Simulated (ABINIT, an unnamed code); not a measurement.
An input for ABINIT 10.8.3 (SrAlSiH (P3m1)):

```
acell 3*1.0 Angstrom
rprim 
  4.229390707967 0.000000000008 0.000000000000
  -2.114695353990 3.662759795625 0.000000000000
  0.000000000000 0.000000000000 4.964784000000
ntypat 4
znucl 38 13 14 1
natom 4
typat 1 2 3 4
xred 
  0.000000000000 0.000000000000 0.000185000000
  0.666666666667 0.333333333333 0.460426000000
  0.333333333333 0.666666666667 0.554735000000
  0.666666666667 0.333333333333 0.107654000000
pp_dirpath "pseudos"
pseudos "Sr.upf, Al.upf, Si.upf, H.upf"
ecut 31
ngkpt 3 3 2
nshiftk 1
shiftk 0 0 0
kptopt 1
chksymbreak 0
iscf -2
irdden 1
istwfk *1
nband 125
nbdbuf 10
tolwfr 1e-09
nstep 60
prtvol 0
indata_prefix "in"
outdata_prefix "out"
tmpdata_prefix "tmp"
```

```sh
OMP_NUM_THREADS=1 mpirun -n 56 abinit run.abi > log
```

Question: Estimate wall time and host memory on 56 MPI ranks of Arm Neoverse N1, host not shared.

It took 32 s; on shared hardware allow 16 s to 63 s. Peak host memory was 3.3 GiB.

[Paths, hosts, dates, memory and timing lines, banners, echoed tables and standing remarks are left out of the program output.]

[Logs are printed without paths, hosts, clocks, repeated set-up lines and the standing remarks that a program may print on its own settings, such as how far it seeks lower states.]

[Runs of the session that timed out or met a known fault of the program may be left out.]

[Hosts, paths, dates, database ids (printed as entryN), source tags and the programs' standing remarks are cut or masked in the printed files.]

[G0W0 gaps are taken among the corrected bands and points alone; a level outside them can change the order at an edge.]

[Where the unnamed code stands beside ABINIT at settings called matched, ABINIT's density can come from a denser mesh and the files from another edition; pairs whose starting gaps differed by over 0.03 eV were left out, so agreement reads better than it is.]
